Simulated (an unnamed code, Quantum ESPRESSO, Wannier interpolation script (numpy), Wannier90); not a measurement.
# FeNi: intrinsic Hall effects, part 2 of 3

How large a transverse current does the Berry curvature of FeNi drive, and how does it follow the filling?

Quantum ESPRESSO and Wannier90; PBE, plane waves, spinors with spin–orbit coupling; Wannier interpolation.

So far. Step 2 (The state with spin–orbit coupling): The run ends ferromagnetic, in the typed pattern.

**7. Check of the interpolation**

Level of this step: PBE plane-wave DFT on spinors with spin-orbit coupling, PseudoDojo norm-conserving fully relativistic potentials; Wannier interpolation (Wannier90).

Before any sum the model is held against the path.

Contents of w.win:

```
(the same file with)
geninterp = true
```

On the command line:

```sh
$ OMP_NUM_THREADS=1 postw90.x w > geninterp.out
```

The program printed:

```text
[excerpt: banners, tables of k-points and intermediate centres left out]
                                    SYSTEM
                                    ------
                              Lattice Vectors (Ang)
                    a_1     2.533000   0.000000   0.000000
                    a_2     0.000000   2.533000   0.000000
                    a_3     0.000000   0.000000   3.582000
                   Unit Cell Volume:      22.98243  (Ang^3)
                        Reciprocal-Space Vectors (Ang^-1)
                    b_1     2.480531   0.000000   0.000000
                    b_2     0.000000   2.480531   0.000000
                    b_3     0.000000   0.000000   1.754100
 *----------------------------------------------------------------------------*
 |   Site       Fractional Coordinate          Cartesian Coordinate (Ang)     |
 +----------------------------------------------------------------------------+
 | fe   1   0.00000   0.00000   0.00000   |    0.00000   0.00000   0.00000    |
 | ni   1   0.50000   0.50000   0.50000   |    1.26650   1.26650   1.79100    |
 *----------------------------------------------------------------------------*
 *-------------------------------- POSTW90 -----------------------------------*
 |  Number of Wannier Functions               :                36             |
 |  Number of electrons per state             :                 1             |
 |  Scissor shift applied to conduction bands :             0.000             |
 |  Number of valence bands                   :       not defined             |
 |  Fermi energy (eV)                         :             0.000             |
 |  Output verbosity (1=low, 5=high)          :                 1             |
 |  Timing Level (1=low, 5=high)              :                 1             |
[... cut ...]
 *----------------------------------------------------------------------------*
 *----------------------------------------------------------------------------*
 *------------------------Generic Band Interpolation--------------------------*
 |  Compute Properties at given k-points      :                 T             |
 |  Calculate band gradients                  :                 F             |
 |  Write data into a single file             :                 T             |
 *----------------------------------------------------------------------------*
 *---------------------------------- K-MESH ----------------------------------*
 +----------------------------------------------------------------------------+
 |                    Distance to Nearest-Neighbour Shells                    |
 |                    ------------------------------------                    |
 |          Shell             Distance (Ang^-1)          Multiplicity         |
 |          -----             -----------------          ------------         |
 +----------------------------------------------------------------------------+
 | The b-vectors are chosen automatically                                     |
 | The following shells are used:                       1,  2                 |
 +----------------------------------------------------------------------------+
 |                        Shell   # Nearest-Neighbours                        |
 |                        -----   --------------------                        |
 |                          1               2                                 |
 |                          2               4                                 |
 +----------------------------------------------------------------------------+
 | Completeness relation is fully satisfied [Eq. (B1), PRB 56, 12847 (1997)]  |
 +----------------------------------------------------------------------------+
 |                  b_k Vectors (Ang^-1) and Weights (Ang^2)                  |
 |                  ----------------------------------------                  |
 |            No.         b_k(x)      b_k(y)      b_k(z)        w_b           |
 |            ---        --------------------------------     --------        |
 +----------------------------------------------------------------------------+
 |                           b_k Directions (Ang^-1)                          |
 |                           -----------------------                          |
 |            No.           x           y           z                         |
 |            ---        --------------------------------                     |
 +----------------------------------------------------------------------------+
 Reading restart information from file w.chk :
 written on   at 19:22:41 ... done
 *---------------------------------------------------------------------------*
 |                      Generic Band Interpolation routines                  |
 *---------------------------------------------------------------------------*
 |                                All done.                                  |
 *---------------------------------------------------------------------------*
 *===========================================================================*
 *===========================================================================*
 All done: postw90 exiting
```

Wannier model against the run's bands. Electronic bands along the path, in eV, zero at the Fermi level; # counts the bands kept:

```csv
point,#15,#16,#17,#18,#19,#20,#21,#22
Γ,-0.72,-0.56,-0.54,-0.34,0.52,1.82,1.83,2.26
halfway,-0.96,-0.81,-0.72,-0.50,-0.44,0.75,1.57,1.65
X,-1.29,-1.08,-0.78,-0.64,0.69,0.99,1.14,1.40
halfway,-0.92,-0.69,0.76,0.78,0.91,1.46,1.55,1.96
M,0.46,0.79,1.54,1.55,1.90,2.59,2.59,2.59
halfway,-1.23,-1.07,-0.55,0.23,0.28,0.94,1.05,1.65
Γ,-0.72,-0.56,-0.54,-0.34,0.52,1.82,1.83,2.26
halfway,-0.95,-0.94,-0.81,-0.34,-0.33,-0.32,0.95,1.45
Z,-1.33,-1.23,-0.98,-0.85,-0.82,-0.29,0.45,1.05
halfway,-0.93,-0.93,-0.81,-0.76,-0.69,-0.57,1.25,1.34
R,-0.70,-0.40,-0.33,-0.19,-0.17,-0.13,0.67,1.62
```

The same for DFT:

```csv
point,#15,#16,#17,#18,#19,#20,#21,#22
Γ,-0.72,-0.56,-0.54,-0.34,0.52,1.82,1.83,2.26
X,-1.28,-1.08,-0.78,-0.64,0.67,0.98,1.14,1.40
M,0.46,0.80,1.55,1.56,1.89,2.37,2.37,2.38
Γ,-0.72,-0.56,-0.54,-0.34,0.52,1.82,1.83,2.26
Z,-1.33,-1.23,-0.98,-0.85,-0.82,-0.29,0.45,1.05
R,-0.70,-0.40,-0.40,-0.33,-0.28,-0.26,0.66,1.62
```

Read from the output:

| Item | Value |
| --- | --- |
| miss along the path near the Fermi energy, r.m.s. | 0.0187 eV |
| miss along the path near the Fermi energy, largest | 0.2467 eV |

**8. Hall conductivity by postw90**

postw90 sums the same curvature point by point at zero temperature, here on a coarse mesh as a check of size and sign.

Contents of w.win:

```
(the same file with)
berry = true
berry_task = ahc
berry_kmesh = 25 25 20
berry_curv_adpt_kmesh = 5
berry_curv_adpt_kmesh_thresh = 100
fermi_energy_min = 17.0055
fermi_energy_max = 19.0055
fermi_energy_step = 0.1
```

On the command line:

```sh
$ OMP_NUM_THREADS=1 mpirun -n 4 postw90.x w > ahc.out
```

The program printed:

```text
[excerpt: banners, tables of k-points and intermediate centres left out]
                                    SYSTEM
                                    ------
                              Lattice Vectors (Ang)
                    a_1     2.533000   0.000000   0.000000
                    a_2     0.000000   2.533000   0.000000
                    a_3     0.000000   0.000000   3.582000
                   Unit Cell Volume:      22.98243  (Ang^3)
                        Reciprocal-Space Vectors (Ang^-1)
                    b_1     2.480531   0.000000   0.000000
                    b_2     0.000000   2.480531   0.000000
                    b_3     0.000000   0.000000   1.754100
 *----------------------------------------------------------------------------*
 |   Site       Fractional Coordinate          Cartesian Coordinate (Ang)     |
 +----------------------------------------------------------------------------+
 | fe   1   0.00000   0.00000   0.00000   |    0.00000   0.00000   0.00000    |
 | ni   1   0.50000   0.50000   0.50000   |    1.26650   1.26650   1.79100    |
 *----------------------------------------------------------------------------*
 *-------------------------------- POSTW90 -----------------------------------*
 |  Number of Wannier Functions               :                36             |
 |  Number of electrons per state             :                 1             |
 |  Scissor shift applied to conduction bands :             0.000             |
 |  Number of valence bands                   :       not defined             |
 |  Fermi energy     :      21 steps from   17.006 to   19.006 eV             |
 |  Output verbosity (1=low, 5=high)          :                 1             |
 |  Timing Level (1=low, 5=high)              :                 1             |
[... cut ...]
 ==========  -268.3870     0.0000     0.0000
 Fermi energy (ev):   18.0055
  Points triggering refinement:    0( 0.00%)
 AHC (S/cm)       x          y          z
 ==========  -190.6671     0.0000     0.0000
 Fermi energy (ev):   18.1055
  Points triggering refinement:    4( 0.03%)
 AHC (S/cm)       x          y          z
 ==========  -189.3542     0.0000     0.0000
 Fermi energy (ev):   18.2055
  Points triggering refinement:    4( 0.03%)
 AHC (S/cm)       x          y          z
 ==========  -110.1913    -0.0000     0.0000
 Fermi energy (ev):   18.3055
  Points triggering refinement:    0( 0.00%)
 AHC (S/cm)       x          y          z
 ==========  -237.0320     0.0000     0.0000
 Fermi energy (ev):   18.4055
  Points triggering refinement:   14( 0.11%)
 AHC (S/cm)       x          y          z
 ==========  -230.6114     0.0252     0.0246
 Fermi energy (ev):   18.5055
  Points triggering refinement:    8( 0.06%)
 AHC (S/cm)       x          y          z
 ==========  -202.1150     0.0000     0.0000
 Fermi energy (ev):   18.6055
  Points triggering refinement:   50( 0.40%)
 AHC (S/cm)       x          y          z
 ==========  -345.9277     0.0000     0.0000
 Fermi energy (ev):   18.7055
  Points triggering refinement:   20( 0.16%)
 AHC (S/cm)       x          y          z
 ==========  -225.4300     0.0000     0.0000
 Fermi energy (ev):   18.8055
  Points triggering refinement:   40( 0.32%)
 AHC (S/cm)       x          y          z
 ==========  -202.2217     0.0000     0.0000
 Fermi energy (ev):   18.9055
  Points triggering refinement:   48( 0.38%)
 AHC (S/cm)       x          y          z
 ==========  -367.4314     0.0000    -0.0000
 Fermi energy (ev):   19.0055
  Points triggering refinement:   24( 0.19%)
 AHC (S/cm)       x          y          z
 ==========   -28.9038    -0.0000     0.0000
 *===========================================================================*
 *===========================================================================*
 All done: postw90 exiting
```

T = 0 K, mesh [25, 25, 20]. Table of anomalous Hall conductivity by shift of the Fermi energy, zero at the Fermi energy typed for the model:

| shift of the Fermi energy (eV) | yz (S/cm) | zx (S/cm) |
| --- | --- | --- |
| -1.000 | -232 | 9 |
| -0.900 | -882 | 0 |
| -0.800 | -347 | 0 |
| -0.700 | -148 | 0 |
| -0.600 | -310 | 0 |
| -0.500 | -147 | 0 |
| -0.400 | -77 | 0 |
| -0.300 | -154 | 0 |
| -0.200 | -237 | 0 |
| -0.100 | -268 | 0 |
| 0.000 | -191 | 0 |
| 0.100 | -189 | 0 |
| 0.200 | -110 | 0 |
| 0.300 | -237 | 0 |
| 0.400 | -231 | 0 |
| 0.500 | -202 | 0 |
| 0.600 | -346 | 0 |
| 0.700 | -225 | 0 |
| 0.800 | -202 | 0 |
| 0.900 | -367 | 0 |
| 1.000 | -28.9 | 0 |

The scan is centred on the Fermi energy typed for the model. At zero temperature and on this coarse mesh it is a rough check: at zero shift it gives (-191, 0, 0) S/cm, and the dense sum at 300 K, made further on, gives (-543, 0, 0) at a Fermi energy moved by +64 meV. The two lie far apart, so the check confirms nothing.

[end of part 2 of 3]

[Logs and program files are shortened in this print: banners, set-up blocks, solver, clock and traceback lines can be left out without a mark of their own.]

[Logs are printed without paths, hosts, clocks, repeated set-up lines and the standing remarks that a program may print on its own settings, such as how far it seeks lower states.]

[Hosts, paths, dates, database ids (printed as entryN), source tags and the programs' standing remarks are cut or masked in the printed files.]

[Where a cell is said to come from a database of computed structures, the database is the Materials Project.]

[Lattice constants of own cells that a recipe calls measured were typed without a cited source.]

[This study's Quantum ESPRESSO runs used version 7.5.]
